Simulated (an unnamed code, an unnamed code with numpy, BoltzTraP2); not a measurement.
# CdCl2: band edges, effective masses and transport, part 4 of 4

How do electrons and holes move in CdCl2? Find the band edges, their curvature and the transport coefficients against doping.

unnamed code; DFT PBEsol, scalar-relativistic, plane waves, PAW.

So far, gap on the ground-state mesh (eV): step 2 (a first look on a coarse mesh) 3.27; step 3 (relaxing the structure) 3.62; step 4 (tighter thresholds) 3.62; step 6 (effective masses) 3.62. Also hole density-of-states mass at 300 K (m_e): step 7 (transport from the interpolated bands) 15.9.

The database entry behind the starting cell has ideal inner coordinates that were not refined, so it need not match the best structure at ambient conditions.

## (8) BoltzTraP2

BoltzTraP2 reads the same dense bands, as an independent check.

This step: DFT PBEsol, scalar-relativistic, plane waves, PAW; rigid bands, constant relaxation time (BoltzTraP2 26.3.1).

Launch:

```sh
> btp2 -vv -n 2 interpolate -m 5 -e -0.2 -E 0.2 boltztrap.boltztrap
> btp2 -vv -n 2 integrate interpolation.bt2 300:801:250
```

Numbers of over 12 decimals in the logs are rounded to 6 here.

The program printed:

```text
[... loader messages cut ...]
INFO    │ successfully loaded a VASP calculation
INFO    │ Fermi energy: 0.180463
INFO    │ Number of independent second-order linear response tensors: 2
INFO    │ Nvalence (before BANDANA) = 34.0
INFO    │ BANDANA output
INFO    │ 11 -0.011386 0.020724 True
INFO    │ 12 0.00949019 0.091446 True
INFO    │ 13 0.034617 0.091446 True
INFO    │ 14 0.047045 0.101066 True
INFO    │ 15 0.086853 0.113914 True
INFO    │ 16 0.102090 0.113914 True
INFO    │ 17 0.247010 0.313451 True
INFO    │ 18 0.337631 0.420663 True
INFO    │ Nvalence (after BANDANA chops off low and high lying bands) = 12.0
INFO    │ there are 580 irreducible k points in the input
INFO    │ 2900 irreducible k points have been requested
INFO    │ 12 unique rotations
INFO    │ 34800 total k points in the sphere
INFO    │ 3054 irreducible k points have been generated
INFO    │ the interpolation took 1.61 s
INFO    │ about to save the results to <dir>
INFO    │ saving the results took 0.255 s
INFO    │ successfully loaded a BT2 calculation
INFO    │ Fermi energy: 0.180463
INFO    │ sucessfully loaded interpolation.bt2
INFO    │ rebuilding the bands took 2.25 s
INFO    │ computing the DOS took 0.884 s
INFO    │ smoothing the DOS took 0.000888 s
INFO    │ Temperatures: [300. 550. 800.]
INFO    │ Fermi level from DFT: 0.180463
INFO    │ Refined Fermi level: 0.180574
INFO    │ Intrinsic chemical potential for each T: [0.18057397 0.18057397 0.18057397]
INFO    │ Chemical potentials: [0.01210721 0.01258177 0.01305632 0.01353088 0.01400543 0.01447998
INFO    │  ...
INFO    │ computing the FD moments took 0.434 s
INFO    │ trace output file: interpolation.trace
INFO    │ conductivity/seebeck output file: interpolation.condtens
INFO    │ Hall coefficient output file: interpolation.halltens
INFO    │ JSON output file: interpolation.btj
```

Wall time 12 s (2 threads of Intel Xeon Platinum 8259CL at 2.50GHz (Skylake/Cascade Lake), shared host); peak memory 0.78 GiB.

Resolved: 1.6 or more steps of the interpolation mesh to the thermal or Fermi wavevector, and some 400 points in the thermal shell; interpolated between the rows of .condtens and .halltens to the stated doping; y agrees with x. Transport, by row:

```
T (K)  doping (cm^-3, + holes)  mu - E_VBM (eV)  S x (uV/K)  S z (uV/K)  sigma/tau x (1/(Ω m s))  sigma/tau z (1/(Ω m s))  kappa_e/tau x (W/(m K s))  kappa_e/tau z (W/(m K s))  R_H xyz, B along z (cm³/C)  resolved by the mesh
  300                 -1.00e21            4.317       -13.7        -8.9                  4.84e19                  2.86e19                    3.41e14                    2.04e14                    -0.00615                   yes
  300                 -3.00e20            3.981         -28       -27.9                  1.84e19                  1.31e19                    1.31e14                    9.20e13                     -0.0208                   yes
  300                 -1.00e20            3.803         -57       -55.9                  6.86e18                  5.06e18                    4.70e13                    3.44e13                     -0.0621                   yes
  300                 -3.00e19            3.699      -113.6      -112.2                  2.12e18                  1.61e18                    1.36e13                    1.02e13                      -0.212                    no
  300                 -1.00e19            3.645      -187.3      -187.4                  7.28e17                  5.53e17                    4.30e12                    3.20e12                      -0.629                    no
  300                 -1.00e18            3.573        -375      -376.4                  7.40e16                  5.58e16                    4.12e11                    3.04e11                       -6.25                    no
  300                  1.00e18           0.1908         864       866.5                  1.07e16                  7.60e15                    4.19e10                    2.81e10                        4.13                   yes
  300                  1.00e19           0.1312       665.7       668.2                  1.08e17                  7.60e16                    4.22e11                    2.84e11                       0.413                   yes
  300                  3.00e19           0.1027       571.1       573.5                  3.22e17                  2.28e17                    1.27e12                    8.53e11                       0.137                   yes
  300                  1.00e20           0.0713       467.4       469.7                  1.08e18                  7.61e17                    4.22e12                    2.85e12                      0.0409                   yes
  300                  3.00e20            0.042       372.8       374.6                  3.23e18                  2.29e18                    1.27e13                    8.61e12                      0.0134                   yes
  300                  1.00e21           0.0079       269.1       269.7                  1.08e19                  7.68e18                    4.24e13                    2.93e13                     0.00383                   yes
  550                 -1.00e21            4.311         -28       -14.6                  4.73e19                  2.79e19                    6.25e14                    3.46e14                    -0.00625                   yes
  550                 -3.00e20            3.974       -54.2         -50                  1.81e19                  1.28e19                    2.31e14                    1.59e14                     -0.0209                   yes
  550                 -1.00e20            3.792      -100.6       -97.5                  6.70e18                  4.91e18                    7.82e13                    5.66e13                     -0.0626                   yes
  550                 -3.00e19            3.677        -178      -175.1                  2.08e18                  1.56e18                    2.28e13                    1.66e13                       -0.21                   yes
  550                 -1.00e19            3.606      -262.7      -260.4                  7.05e17                  5.30e17                    7.42e12                    5.41e12                      -0.631                   yes
  550                 -1.00e18            3.488      -456.2      -454.4                  7.11e16                  5.35e16                    7.30e11                    5.33e11                        -6.3                   yes
  550                  1.00e18           0.3945       900.8         903                  9.68e15                  6.92e15                    5.21e10                    4.00e10                        3.43                   yes
  550                  1.00e19           0.2854       702.5       704.7                  9.68e16                  6.92e16                    5.24e11                    4.02e11                       0.343                   yes
  550                  3.00e19           0.2332       607.8         610                  2.90e17                  2.07e17                    1.57e12                    1.21e12                       0.114                   yes
  550                  1.00e20           0.1759         504       506.2                  9.67e17                  6.91e17                    5.25e12                    4.03e12                      0.0342                   yes
  550                  3.00e20           0.1231       409.1       411.3                  2.90e18                  2.07e18                    1.58e13                    1.21e13                      0.0113                   yes
  550                  1.00e21           0.0632       304.7       306.9                  9.58e18                  6.85e18                    5.30e13                    4.09e13                     0.00334                   yes
  800                 -1.00e21            4.301       -41.2       -20.8                  4.66e19                  2.70e19                    8.88e14                    4.57e14                    -0.00631                   yes
  800                 -3.00e20            3.964       -77.5       -70.6                  1.78e19                  1.24e19                    3.16e14                    2.08e14                      -0.021                   yes
  800                 -1.00e20            3.775      -136.1      -131.4                  6.52e18                  4.73e18                    1.06e14                    7.38e13                     -0.0629                   yes
  800                 -3.00e19            3.644      -222.8      -218.6                  2.03e18                  1.50e18                    3.10e13                    2.20e13                       -0.21                   yes
  800                 -1.00e19            3.553      -311.6      -307.7                  6.84e17                  5.08e17                    1.02e13                    7.26e12                      -0.631                   yes
  800                 -1.00e18            3.387      -507.3      -503.6                  6.88e16                  5.11e16                    1.02e12                    7.22e11                       -6.31                   yes
  800                  1.00e18           0.6075       918.3       923.1                  8.59e15                  6.23e15                    5.67e10                    4.62e10                        3.25                   yes
  800                  1.00e19           0.4488       719.9       724.8                  8.59e16                  6.23e16                    5.71e11                    4.64e11                       0.325                   yes
  800                  3.00e19           0.3729       625.2       630.1                  2.58e17                  1.87e17                    1.72e12                    1.39e12                       0.108                   yes
  800                  1.00e20           0.2897       521.4       526.3                  8.58e17                  6.23e17                    5.72e12                    4.64e12                      0.0325                   yes
  800                  3.00e20           0.2131       426.5       431.4                  2.57e18                  1.86e18                    1.72e13                    1.40e13                      0.0108                   yes
  800                  1.00e21           0.1273         322       327.1                  8.48e18                  6.17e18                    5.77e13                    4.68e13                     0.00321                   yes
```

Where its mesh resolves the carriers it lies within 2 µV/K of the own sums, in the mean over directions.

## (9) Transport again, with the gap or the interpolation changed

Another number of star functions tests whether the interpolation has settled.

This step: DFT PBEsol, scalar-relativistic, plane waves, PAW (unnamed code with numpy post-processing).

Mean of the diagonal. The Seebeck coefficient by n-type doping:

```
n-type doping (cm^-3)  300 K (μV/K)  600 K (μV/K)  900 K (μV/K)
               1.0e17          -575          -666          -720
               1.0e18          -377          -468          -522
               3.0e18          -285          -374          -428
               1.0e19          -189          -274          -326
               3.0e19          -114          -187          -236
               1.0e20         -57.4          -107          -147
               3.0e20         -28.8         -57.1         -83.5
               1.0e21         -12.9         -25.5           -39
```

Mean of the diagonal. Seebeck coefficient against p-type doping:

```
p-type doping (cm^-3)  300 K (μV/K)  600 K (μV/K)  900 K (μV/K)
               1.0e17          1064          1105          1124
               1.0e18           866           906           925
               3.0e18           771           812           830
               1.0e19           667           708           727
               3.0e19           573           613           632
               1.0e20           469           509           528
               3.0e20           374           414           433
               1.0e21           270           310           329
```

Settings: bands on 18×18×18 points, 1322 star functions (2 a point), sums on 90×90×90; no shift of the gap.

For p-type 1e18 cm⁻³ at 900 K the Seebeck coefficient goes from 925 to 925 µV/K.

## (10) What came out

- gap: 3.622 eV, indirect
- valence-band maximum: T
- conduction-band minimum: Γ
- electron masses (mₑ): 0.366, 0.366, 0.476
- hole masses along [100], from the top branch down (mₑ): 10.4, 0.56
- hole masses along [001], from the top branch down (mₑ): 9.26, 9.26
- Seebeck coefficient at 300 K, n-type 1e19 cm⁻³ (x, y, z): -190, -190, -189 µV/K
- Seebeck coefficient at 300 K, p-type 1e19 cm⁻³ (x, y, z): 667, 667, 669 µV/K

In words: CdCl2 has an indirect gap of 3.62 eV at this level, from T to Γ, with conductivity masses of 0.40 mₑ (from the curvature) for electrons and 2.9 mₑ (thermal average) for holes. The valence top is 2-fold degenerate, so holes have several branches whose masses depend on direction. At 1e20 cm⁻³ and 300 K the power factor over τ is larger for holes, by a factor of 10; equal relaxation times are assumed, which favours heavy bands. BoltzTraP2 and the finer own interpolation differ by 1 µV/K in the median over 9 shared points, 1 at most. Between 1e17 and 1e18 cm⁻³ the Seebeck coefficient of holes falls by 198 µV/K, the (k/e) ln 10 = 198 µV/K a decade of a non-degenerate gas. At 300 K and 1e18 cm⁻³ the holes give a Lorenz number of 1.28e-8 V²/K², against 1.86e-8 for one parabolic band: bands that are flat along one direction or narrow against kT pull it down (1.49e-8 in two dimensions). Holes in wide-gap halides tend to trap themselves and hop, and such crystals are hard to dope, so the p-type rows are formal. Semilocal functionals usually give gaps that are too small, and light masses that are too light along with them. Spin–orbit coupling is left out, which can shift and split bands of the heavier elements. If the crystal is layered, the relaxed spacing and all that follows from it lack the dispersion forces that bind the layers.

[Launcher and loader lines and one remark on files are left out of these logs.]

[Logs are printed without paths, hosts, clocks, repeated set-up lines and the standing remarks that a program may print on its own settings, such as how far it seeks lower states.]

[Hosts, paths, dates, database ids (printed as entryN), source tags and the programs' standing remarks are cut or masked in the printed files.]
